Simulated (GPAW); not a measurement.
# Br K edge of AgBr (Fm-3m): cell size and cost

How large a supercell does the Br K edge of AgBr (Fm-3m) need, and what does it cost? The absorber has 6 Ag at 2.87 Å (octahedral, site symmetry m-3m).

The runs were made apart and are set side by side; the one with the holes farthest apart serves as the reference. All curves get a further Gaussian of 1.5 eV full width, so that line shapes and meshes matter less.

The database entry behind the starting cell differs from later determinations by our own check (about 0.6 % short of the room-temperature cell), so it need not match the best structure at ambient conditions.

**1. Cost and result by level**

| run | hole distance (Å) | k mesh | core time | raw zero (eV) | zero less the added terms (eV) | r.m.s. from the reference after the best shift (%) |
| --- | --- | --- | --- | --- | --- | --- |
| GPAW PBE, 8 atoms | 5.7 | 4×4×4 | 3.3 min | 13512.0 | - | 9 |
| GPAW PBE, 12 atoms | 7.0 | 3×3×3 | 10 min | 13512.2 | - | - |

Times are from shared hosts.

| E (eV) | GPAW PBE, 8 atoms | GPAW PBE, 12 atoms |
| --- | --- | --- |
| -2.00 | 0.00 | 0.00 |
| -1.25 | 0.02 | 0.01 |
| -0.50 | 0.06 | 0.04 |
| 0.25 | 0.16 | 0.14 |
| 1.00 | 0.35 | 0.33 |
| 1.75 | 0.58 | 0.62 |
| 2.50 | 0.78 | 0.93 |
| 3.25 | 0.91 | 1.14 |
| 4.00 | 1.02 | 1.25 |
| 4.75 | 1.25 | 1.36 |
| 5.50 | 1.64 | 1.56 |
| 6.25 | 2.00 | 1.76 |
| 7.00 | 2.06 | 1.75 |
| 7.75 | 1.71 | 1.48 |
| 8.50 | 1.19 | 1.10 |
| 9.25 | 0.75 | 0.79 |
| 10.00 | 0.51 | 0.61 |
| 10.75 | 0.42 | 0.52 |
| 11.50 | 0.40 | 0.47 |
| 12.25 | 0.44 | 0.45 |
| 13.00 | 0.54 | 0.51 |
| 13.75 | 0.71 | 0.65 |
| 14.50 | 0.89 | 0.84 |
| 15.25 | 1.05 | 1.04 |
| 16.00 | 1.17 | 1.20 |
| 16.75 | 1.24 | 1.29 |
| 17.50 | 1.28 | 1.30 |
| 18.25 | 1.27 | 1.27 |
| 19.00 | 1.24 | 1.22 |
| 19.75 | 1.19 | 1.17 |
| 20.50 | 1.17 | 1.15 |
| 21.25 | 1.17 | 1.14 |
| 22.00 | 1.21 | 1.16 |
| 22.75 | 1.27 | 1.20 |
| 23.50 | 1.32 | 1.27 |
| 24.25 | 1.37 | 1.37 |
| 25.00 | 1.42 | 1.47 |
| 25.75 | 1.47 | 1.53 |
| 26.50 | 1.49 | 1.53 |
| 27.25 | 1.46 | 1.44 |
| 28.00 | 1.39 | 1.33 |
| 28.75 | 1.30 | 1.22 |
| 29.50 | 1.20 | 1.14 |
| 30.25 | 1.12 | 1.07 |
| 31.00 | 1.06 | 1.03 |
| 31.75 | 1.04 | 1.02 |

**2. Reading**

The smallest cell differs from the reference by 9 % r.m.s. after a shift of 0.2 eV at 0.31 of its cost, so it already gives the shape. Its highest intensity below 24 eV lies at 6.8 eV against 6.6 eV. Whether the reference itself is converged wasn't tested.

The script folds with a Gaussian, whereas the core hole's own line is a Lorentzian, so the onset is too steep and the first peak too high. Lifetime broadening is put in by hand, and intensities beyond about 20 eV depend on it. Meshes are coarse enough for small ripples in AgBr (Fm-3m). Some cells keep the holes under 6.5 Å apart, so shapes are probably not fully converged. The structures are entries of the Crystallography Open Database, used as given.

Wall times in the study that this comes from, which may hold more runs than are used here (GPAW, PBE, AgBr, cutoff 430 eV), on shared hosts:

| run | atoms | k-mesh | spectrum's k-mesh | empty bands | core hole | hardware | runs | wall time |
| --- | --- | --- | --- | --- | --- | --- | --- | --- |
| SCF | 2 | 8×8×8 | – | – | – | 4 MPI ranks of Arm Neoverse V2 | 1 | 3.9 s |
| SCF | 12 | 3×3×3 | – | – | – | 4 MPI ranks of Arm Neoverse V2 | 1 | 31 s |
| core-level spectrum | 12 | 3×3×3 | 3×3×3 | 171 | FCH | 4 MPI ranks of Arm Neoverse V2 | 1 | 2.6 min |
| SCF | 12 | 2×2×2 | – | – | – | 4 MPI ranks of Arm Neoverse V2 | 1 | 20 s |
| SCF | 2 | 8×8×8 | – | – | – | 2 MPI ranks of Arm Neoverse V1 | 1 | 6.8 s |
| SCF | 8 | 3×3×3 | – | – | – | 2 MPI ranks of Arm Neoverse V1 | 4 | 14 to 17 s each |
| core-level spectrum | 8 | 3×3×3 | 4×4×4 | 115 | FCH | 2 MPI ranks of Arm Neoverse V1 | 1 | 98 s |

[Hosts, paths, dates, database ids (printed as entryN), source tags and the programs' standing remarks are cut or masked in the printed files.]
